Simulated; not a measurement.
# V_K in KF (Fm-3m), charge +1, part 2 of 2

Wanted: the geometry of V_K at charge +1 in KF (Fm-3m), and the states that it brings. We take a cell of 54 host atoms with 1 K taken out.

Plane-wave PAW DFT, PBEsol; relaxation and single points of a defect supercell at fixed charge in a uniform background.

So far: The structure; Relaxation, PBEsol.

**3. Levels and charges at this geometry**

Level of this step: plane-wave PAW DFT, PBEsol; single point of a charged defect supercell on the structure relaxed with PBEsol; PAW set soft_1.

The relaxed structure is kept and the sampling changed to a 2×2×2 shifted mesh. This run also reports how far each state near the gap is spread.

The sampling is now a 2×2×2 shifted mesh.

The input, qp1.point/input.yaml:

```yaml
crystal:
  checkpoint: "../qp1.relax_smeared.run"
  host: checkpoint
total_charge: 1
basis:
  ecutwfc: 420
  xc_grid: 2
hamiltonian:
  xc: pbesol
  pseudopotentials: { kind: paw, paw: { folder: soft_1 }, xc_functional: pbe }
kpoints:
  mp_grid: { grid: [2, 2, 2], shift: [0.5, 0.5, 0.5] }
scf:
  occupations: { method: fermi_dirac, width: 0.01 }
  max_iter: 100
output:
  forces: true
  eigenvalues: true
  charged_corrections:
    epsilon: 2.02
    static_epsilon: 6.21
    defect_position: [0.666667, 0.666667, 0.333333]
  eigenstates: { localisation: true }
  populations: true
  band_densities: [{ bands: [v1, v1] }, { bands: [c1, c1] }]
  write_density: true
  write_potential: true
  volumetric_format: npy
checkpoint:
  read: "../qp1.relax_smeared.run"
  write: "../qp1.point.run"
  compress: false
  write_wavefunctions: false
  write_every: 100000
```

Started as:

```
dft run input.yaml --threads 4 --pin off --max-ram 7536MiB --backend cpu --events-out ev --progress --plain --runs-dir out
```

Numbers of over 12 decimals in the logs are rounded to 6 here.

The program printed:

```text
[...]
crystal.checkpoint: the structure is that of <dir>, a `relax` run, at its step 3: its result, under pbesol at a charge of 1 e; 53 atoms read, 0 with a starting moment; crystal.structure_sha256 for this input is
[...]
Crystal: 53 atoms, lattice volume = 1009.949 Å³
Basis set: ecut = 420 eV, 19795 PW (Γ), exchange–correlation on 160×160×160 points (8 copies of the dense FFT grid, shifted against one another)
Bands: 264, of which v1, the nominal top of the filled ones, is band 211 counted from 1 (210 counted from 0)
Symmetry: 1 space group operations
[...]
k-points: 4 of 8 (time reversal used)
[...]
Stability of the state it starts from, as read at its close in the unpolarized treatment: not read negative (Ritz values of 1 − χ₀K, real part plus size of imaginary part, from 1.1 to 1.1, by its mixing steps under no symmetry)
[...]
SCF iter  18: F=-61095.031253 eV  HF=-61095.031253 eV  |F-HF|=8.81e-8  |Δ(HF+E_count)|=   1.14e-9  Δρ=2.70e-6  dr2=9.50e-8  ethr=2.37e-11  ⟨swp⟩=11.8  Hψ=6971  notcnv=0
SCF 1 converged in 18 iterations: F = -61095.031253 eV  dr2 = 9.50e-8
[...]
SCF converged after 18 iterations
Free energy (F): -61095.031253 eV
[...]
Internal energy: -61094.984136 eV  (E = F + TS)
E sigma→0 (E₀):  -61095.007694 eV
Entropy (-TS):   -0.047117 eV (-0.889 meV/atom)
Fermi energy:    0.998808 eV
[...]
--- Forces (eV/Å), atoms counted from 1 ---
  atom   1  K      0.00020147    -0.00147192     0.00081318
  atom   2  F      0.00058198     0.00060043     0.00063413
  [... 6 atoms left out ...]
  atom   9  K     -0.00111386    -0.00002249     0.00152588
  [... 5 atoms left out ...]
  atom  15  K      0.00060966    -0.00032854     0.00082568
  [... 12 atoms left out ...]
  atom  28  F      0.00016214    -0.00407740    -0.00361891
  [... 3 atoms left out ...]
  atom  32  F     -0.00296933    -0.00567049    -0.00225464
  [... 1 atom left out ...]
  atom  34  F      0.00346845     0.00038246    -0.00071778
  atom  35  K      0.00219797     0.00049702    -0.00294506
  [... 8 atoms left out ...]
  atom  44  F     -0.00358977     0.00064193    -0.00276003
  [... 1 atom left out ...]
  atom  46  F      0.00211814     0.00197735     0.00178028
  [... 3 atoms left out ...]
  atom  50  F      0.00275097     0.00030457     0.00344032
  [... 1 atom left out ...]
  atom  52  K     -0.00050056    -0.00138061     0.00033115
  [... 1 atom left out ...]
  max |Σ_I F_I| component: 5.04e-6 eV/Å
--- Charged-cell corrections in eV (Makov–Payne, q = +1.000 e, ε = 2.020 of the electrons, 6.210 with the ions) ---
[...]
E_corr1          = +1.026070  (monopole, q²α_M/2εL)
  F Makov-Payne    = n/a  (the rows are of the electrons' constant alone; dft place-levels tells what screens the charge)
[...]
--- Band table (eV) ---
[...]
[... further k-points left out ...]
--- Löwdin populations: 53 sites ---
  site symbol       q [e]
     0      K      8.1381
     1      F      7.7239
  [... 6 atoms left out ...]
     8      K      8.1350
  [... 5 atoms left out ...]
    14      K      8.1350
  [... 12 atoms left out ...]
    27      F      7.6908
  [... 3 atoms left out ...]
    31      F      7.6908
  [... 1 atom left out ...]
    33      F      7.6909
    34      K      8.1350
  [... 8 atoms left out ...]
    43      F      7.6910
  [... 1 atom left out ...]
    45      F      7.6909
  [... 3 atoms left out ...]
    49      F      7.6909
  [... 1 atom left out ...]
    51      K      8.1350
  [... 1 atom left out ...]
  spilling = 0.004714 (of n_electrons = 422.000000)
--- Band densities, each state counted as filled ---
  window                                       electrons  max residual (eV)  cut levels
  bands: [v1, v1]                               2.000000             7.1e-9           1
  bands: [c1, c1]                               2.000000             7.1e-9           1
```

Elapsed: 89 s, on 4 threads of Arm Neoverse V2, shared host; peak memory 4.6 GiB.

In the SCF lines HF is the Harris–Foulkes energy and dr2 the Hartree energy of the density residual, in eV; the loop may stop once dr2 is under the threshold and the program's other checks hold. Hψ counts applications of the Hamiltonian.

Under PBEsol at a 2×2×2 shifted mesh the largest force component on this structure is 0.01 eV/Å.

States next to the filling edge at the first k-point, on the run's own zero (eigenstates.tsv). The participation number counts the atoms that a state is spread over, of 53; bands count from 0.

| spin | band | energy (eV) | occupation | participation | largest share on | share |
| --- | --- | --- | --- | --- | --- | --- |
| both | 206 | 0.963 | 1.95 | 19.0 | F32 | 0.06 |
| both | 207 | 0.970 | 1.89 | 27.4 | F20 | 0.04 |
| both | 208 | 0.972 | 1.87 | 20.0 | F28 | 0.08 |
| both | 209 | 0.972 | 1.87 | 20.0 | F32 | 0.09 |
| both | 210 | 1.003 | 0.80 | 26.7 | F34 | 0.06 |
| both | 211 | 1.003 | 0.80 | 26.6 | F28 | 0.06 |
| both | 212 | 7.625 | 0.00 | 52.8 | F28 | 0.02 |
| both | 213 | 8.934 | 0.00 | 52.4 | F28 | 0.02 |
| both | 214 | 9.483 | 0.00 | 40.9 | F28 | 0.04 |
| both | 215 | 9.591 | 0.00 | 47.9 | F36 | 0.03 |
| both | 216 | 9.591 | 0.00 | 48.0 | F14 | 0.03 |

Löwdin populations of the atoms near the centre, and their excess over far atoms of the same element, which can also hold differences between inequivalent host sites (the log counts sites from 0):

| atom | distance from the centre (Å) | electrons | excess |
| --- | --- | --- | --- |
| F46 | 2.85 | 7.691 | -0.034 |
| F34 | 2.85 | 7.691 | -0.034 |
| F28 | 2.85 | 7.691 | -0.034 |
| F50 | 2.85 | 7.691 | -0.034 |
| F44 | 2.86 | 7.691 | -0.033 |
| F32 | 2.86 | 7.691 | -0.034 |
| K35 | 3.69 | 8.135 | -0.004 |
| K52 | 3.69 | 8.135 | -0.004 |

Valence density in the ac plane at fractional y = 0.667, through the centre, with atoms of K within 0.45 Å of it. It is the smooth field of the valence electrons, not physical close to the nuclei.

Ten even steps from '0' (0.0 e/Å³) to '9' (4.2 e/Å³), each cell a mean:
```
87300000037972000001488510000026
33200000002442000000023210000001
00000000000000000000000000000000
00000000000000000000000000000000
00000000000000000000000000000000
00000000010000000001100000000011
52000000255310000013552000000256
96200000279951000014997200000169
98410000038983000001699510000026
34210000002442000000135310000001
00000000000000000000000000000000
00000000000000000000000000000000
00000000000000000000000000000000
00000000111000000000000000000111
41000000256410000000000000000256
95100000279961000000000000000269
97300000037983000000000000000037
34200000001342000000000000000001
00000000000000000000000000000000
00000000000000000000000000000000
00000000000000000000000000000000
00000000111000000001210000000121
52000000366410000014763000000267
96200000279951000004898300000269
```
Columns run along a (11.3 Å), rows up along c (11.3 Å). Atoms in or near the plane, at fractional coordinates: K at (0.99, 0.00), K at (0.99, 0.33), K at (0.00, 0.67), K at (0.33, 0.00), K at (0.34, 0.33), K at (0.34, 0.66), K at (0.67, 0.00), K at (0.67, 0.66).

Electrostatic potential energy in the ac plane at fractional y = 0.667, through the centre, with atoms of K within 0.45 Å of it. With pseudopotentials it is smooth inside the atoms' cores, unlike the true potential.

Ten even steps from '_' (-42 eV) to '@' (9 eV), each cell a mean:
```
__..==%%@@@@@@@@%%==..__..++%%@@@@@@@@##--____::**%%@@@@@@%%++..
++==**%%@@@@@@@@@@%%**====**%%@@@@@@@@@@%%**==++##%%@@@@@@@@%%##
%%%%%%@@@@@@@@@@@@@@@@%%%%%%%%@@@@@@@@@@@@@@%%%%%%@@@@@@@@@@@@@@
@@@@@@@@@@@@@@@@@@@@@@@@@@@@@@@@@@@@@@@@@@@@@@@@@@@@@@@@@@@@@@@@
@@@@@@@@@@@@@@@@@@@@@@@@@@@@@@@@@@@@@@@@@@@@@@@@@@@@@@@@@@@@@@@@
%%@@@@@@@@@@@@%%%%####%%@@@@@@@@@@@@%%####%%@@@@@@@@@@@@%%######
--**%%@@@@@@@@%%++::::==##@@@@@@@@@@##==::--++%%@@@@@@@@%%**::..
__..**%%@@@@@@%%++..____::##@@@@@@@@##--____..++%%@@@@@@%%**::__
____--##@@@@@@@@%%==______==%%@@@@@@%%**::____::**%%@@@@@@%%++..
==--++##@@@@@@@@@@%%++----++%%@@@@@@@@%%##==--==**%%@@@@@@@@%%##
%%%%%%%%@@@@@@@@@@@@@@%%##%%%%@@@@@@@@@@@@%%%%##%%@@@@@@@@@@@@@@
@@@@@@@@@@@@@@@@@@@@@@@@@@@@@@@@@@@@@@@@@@@@@@@@@@@@@@@@@@@@@@@@
@@@@@@@@@@@@@@@@@@@@@@@@@@@@@@@@@@@@@@@@@@@@@@@@@@@@@@@@@@@@@@@@
%%@@@@@@@@@@@@%%##**##%%@@@@@@@@@@@@@@@@@@@@@@@@@@@@@@@@%%##**##
--**%%@@@@@@@@%%++::..--**%%@@@@@@@@@@@@@@@@@@@@@@@@@@@@%%++::..
__::**%%@@@@@@%%**..____::**@@@@@@@@@@@@@@@@@@@@@@@@@@@@%%++..__
____==%%@@@@@@@@%%++..____==%%@@@@@@@@@@@@@@@@@@@@@@@@@@@@%%++..
==--++%%@@@@@@@@@@%%**==--++%%@@@@@@@@@@@@@@@@@@@@@@@@@@@@@@%%**
%%%%%%%%@@@@@@@@@@@@@@%%%%%%%%@@@@@@@@@@@@@@@@@@@@@@@@@@@@@@@@@@
@@@@@@@@@@@@@@@@@@@@@@@@@@@@@@@@@@@@@@@@@@@@@@@@@@@@@@@@@@@@@@@@
@@@@@@@@@@@@@@@@@@@@@@@@@@@@@@@@@@@@@@@@@@@@@@@@@@@@@@@@@@@@@@@@
%%@@@@@@@@@@@@%%##**##%%@@@@@@@@@@@@%%****##%%@@@@@@@@@@%%##****
--**%%@@@@@@@@%%++::::==##@@@@@@@@@@##--....==##@@@@@@@@%%++::..
__::**%%@@@@@@%%++______::##@@@@@@@@%%--______==##@@@@@@%%**..__
```
Columns run along a (11.3 Å; values clipped at the 3rd and 97th percentile), rows up along c (11.3 Å). Atoms in or near the plane, at fractional coordinates: K at (0.99, 0.00), K at (0.99, 0.33), K at (0.00, 0.67), K at (0.33, 0.00), K at (0.34, 0.33), K at (0.34, 0.66), K at (0.67, 0.00), K at (0.67, 0.66).

**4. A variation**

The same structure is run with another model, to see what that does to the forces and levels; the change is named below.

The input, qp1.try0/input.yaml:

```yaml
crystal:
  lattice:
    - [0.0, 7.9632402, 7.9632402]
    - [7.9632402, 0.0, 7.9632402]
    - [7.9632402, 7.9632402, 0.0]
  atoms:
    - { symbol: K, position: [0.00293275, 0.00298219, -0.00347759] }
    - { symbol: F, position: [0.16631347, 0.16692304, 0.16639359] }
[... 6 atom lines left out ...]
    - { symbol: K, position: [-0.00581257, 0.33910699, 0.33280191] }
[... 5 atom lines left out ...]
    - { symbol: K, position: [-0.00569437, 0.66670149, 0.33288963] }
[... 12 atom lines left out ...]
    - { symbol: F, position: [0.48773139, 0.48758875, 0.51184413] }
[... 3 atom lines left out ...]
    - { symbol: F, position: [0.48736931, 0.84597491, 0.15401783] }
[... 1 atom line left out ...]
    - { symbol: F, position: [0.48767644, 0.84604881, 0.51163961] }
    - { symbol: K, position: [0.33900241, 0.66692159, 0.6602331] }
[... 3 atom lines left out ...]
    - { symbol: K, position: [0.66664874, -0.00524856, 0.33253626] }
[... 4 atom lines left out ...]
    - { symbol: F, position: [0.84562372, 0.4880412, 0.1533998] }
[... 1 atom line left out ...]
    - { symbol: F, position: [0.84562471, 0.48755073, 0.512038] }
    - { symbol: K, position: [0.66650557, 0.33888599, 0.66085675] }
[... 2 atom lines left out ...]
    - { symbol: F, position: [0.84581427, 0.8457685, 0.15364898] }
[... 1 atom line left out ...]
    - { symbol: K, position: [0.66656717, 0.66683992, 0.6605867] }
    - { symbol: F, position: [0.83337956, 0.83392321, 0.83214998] }
  host:
    repeats: [3, 3, 3]
    atoms:
      - { symbol: K, position: [0.0, 0.0, 0.0] }
      - { symbol: F, position: [0.5, 0.5, 0.5] }
total_charge: 1
basis:
  ecutwfc: 420
  xc_grid: 2
hamiltonian:
  xc: pbesol
  dispersion: d3bj
  pseudopotentials: { kind: paw, paw: { folder: soft_1 }, xc_functional: pbe }
kpoints:
  mp_grid: { grid: [1, 1, 1], shift: [0.25, 0.25, 0.25] }
scf:
  occupations: { method: fermi_dirac, width: 0.01 }
  lower_state_search: light
  max_iter: 100
output:
  forces: true
  eigenvalues: true
  charged_corrections:
    epsilon: 2.02
    static_epsilon: 6.21
    defect_position: [0.666667, 0.666667, 0.333333]
```

The program printed:

```text
[...]
Crystal: 53 atoms, lattice volume = 1009.949 Å³
Basis set: ecut = 420 eV, 19795 PW (Γ), exchange–correlation on 160×160×160 points (8 copies of the dense FFT grid, shifted against one another)
Bands: 264, of which v1, the nominal top of the filled ones, is band 211 counted from 1 (210 counted from 0)
Symmetry: 1 space group operations
[...]
k-points: 1
[...]
SCF iter   1: F=—  HF=-61191.249194 eV  |F-HF|=—  |Δ(HF+E_count)|=         —  Δρ=2.01e-1  dr2=3.60e2  ethr=3.10e-3  ⟨swp⟩=7.0  Hψ=1099  notcnv=0  defer=23
[...]
SCF iter   3: F=—  HF=-61103.985087 eV  |F-HF|=—  |Δ(HF+E_count)|=    7.70e1  Δρ=5.74e-2  dr2=2.32e1  ethr=3.10e-3  ⟨swp⟩=5.0  Hψ=560  notcnv=0  defer=25
automatic band count: iteration 3 solves 245 bands in place of 264: the levels show a gap, and the empty bands left out lie too high to hold charge; the band table lists the bands solved (type scf.n_extra_bands for more)
SCF iter   4: F=—  HF=-61104.228515 eV  |F-HF|=—  |Δ(HF+E_count)|=   2.43e-1  Δρ=4.36e-2  dr2=1.58e1  ethr=3.10e-3  ⟨swp⟩=4.0  Hψ=661  notcnv=0  defer=44
[...]
SCF iter  41: F=-61103.381661 eV  HF=-61103.381661 eV  |F-HF|=5.65e-8  |Δ(HF+E_count)|=   1.47e-9  Δρ=1.96e-6  dr2=6.31e-8  ethr=2.37e-11  ⟨swp⟩=12.0  Hψ=1309  notcnv=0
SCF 1 converged in 41 iterations: F = -61103.381661 eV  dr2 = 6.31e-8
[...]
SCF converged after 41 iterations
Free energy (F): -61103.381661 eV
[...]
Internal energy: -61103.336533 eV  (E = F + TS)
E sigma→0 (E₀):  -61103.359097 eV
Entropy (-TS):   -0.045128 eV (-0.851 meV/atom)
Fermi energy:    1.004163 eV
[...]
--- Forces (eV/Å), atoms counted from 1 ---
  atom   1  K      0.00153662    -0.00010113     0.00138276
  atom   2  F      0.00117620     0.00121418     0.00009092
  [... 6 atoms left out ...]
  atom   9  K      0.00129757    -0.00243535     0.00153913
  [... 5 atoms left out ...]
  atom  15  K     -0.00022257    -0.00077310     0.00049080
  [... 12 atoms left out ...]
  atom  28  F      0.00269345    -0.00158565    -0.00115499
  [... 3 atoms left out ...]
  atom  32  F     -0.00048478    -0.00323273     0.00026966
  [... 1 atom left out ...]
  atom  34  F      0.00105082    -0.00216129    -0.00326766
  atom  35  K     -0.00013537     0.00051843    -0.00056885
  [... 8 atoms left out ...]
  atom  44  F     -0.00114309     0.00317296    -0.00029598
  [... 1 atom left out ...]
  atom  46  F     -0.00041559    -0.00044620    -0.00071914
  [... 3 atoms left out ...]
  atom  50  F      0.00023914    -0.00224746     0.00094569
  [... 1 atom left out ...]
  atom  52  K     -0.00091060    -0.00178765    -0.00052447
  [... 1 atom left out ...]
  max |Σ_I F_I| component: 6.65e-5 eV/Å
[...]
E_corr1          = +1.026070  (monopole, q²α_M/2εL)
[...]
--- Band table (eV) ---
[...]
```

The job ended after 35 s (4 threads; peak memory 1.7 GiB; 2.2 min of CPU time).

The change under test: scf.lower_state_search = "light" and hamiltonian.dispersion = "d3bj". Keys that steer the run, such as step limits, occupations and the start, can differ too, as the input shows.

With another functional, other potentials or another cell content the total energies don't compare. The largest force component is 0.004 eV/Å.

From the caveats of place-levels on the PBEsol run of this state at a 2×2×2 shifted mesh, each cut to its opening words:

- charge +1: it parts from the run at its places by a charge that spreads by about 4.2 Å along one vector (1.6 Å or more is wide), by its potential at epsilon 2.02, taken [...]
- charge +1: its alignment with the host at atomic sites is doubtful: the cell is too small to show whether the defect's potential has decayed: take a larger one

**5. Outcome**

```
charge                                                                 : +1
total moment                                                           : none, the run has no spin polarisation
energy over the lowest state of this charge, uncorrected               : 0.05 eV
energy gained in the first finished relaxation of this state as set up : 0.46 eV, from the randomly displaced start
largest displacement from the ideal sites                              : 0.20 Å
atoms nearest to the centre                                            : F 2.85, F 2.85, F 2.85, F 2.85, F 2.86, F 2.86 Å
states at the filling edge                                             : filled in part
```

In words: At charge +1 the cell relaxes by 0.46 eV from its start (a figure that depends in part on that start) in its first finished relaxation; after the last one (PBEsol) atoms stand up to 0.20 Å from the ideal sites. place-levels (PBEsol) holds charge +1 at 2 μB (lowest) and 0 μB (0.04 eV over the lowest), and puts (+1/0) at 0.00 eV (with band filling) above the valence top, with a gap of 6.15 eV. Another run of this charge, with another spin or start, lies 0.05 eV lower under PBEsol at a 2×2×2 shifted mesh, a margin that sampling or further relaxation can turn. The energy fell by 0.461 eV from the randomly displaced start; against the sites as typed, F46 ends farthest off, by 0.20 Å, once the mean shift is taken out. Under PBEsol at a 2×2×2 shifted mesh, some levels at the filling edge are filled in part, under a smearing of 0.01 eV. Fixed occupations did not converge here, and a width of 0.01 eV did. What this leaves open: PBEsol makes the gap too small and tends to spread out bound carriers.

[Logs are printed without paths, hosts, clocks, repeated set-up lines and the standing remarks that a program may print on its own settings, such as how far it seeks lower states.]

[Hosts, paths, dates, database ids (printed as entryN), source tags and the programs' standing remarks are cut or masked in the printed files.]

[A defect's name tells the site on which it was built; relaxed atoms can leave that site.]

[For some hosts the program warned that the k-mesh of the response run may be too coarse for force constants and the static dielectric constant; such warnings are not shown here.]
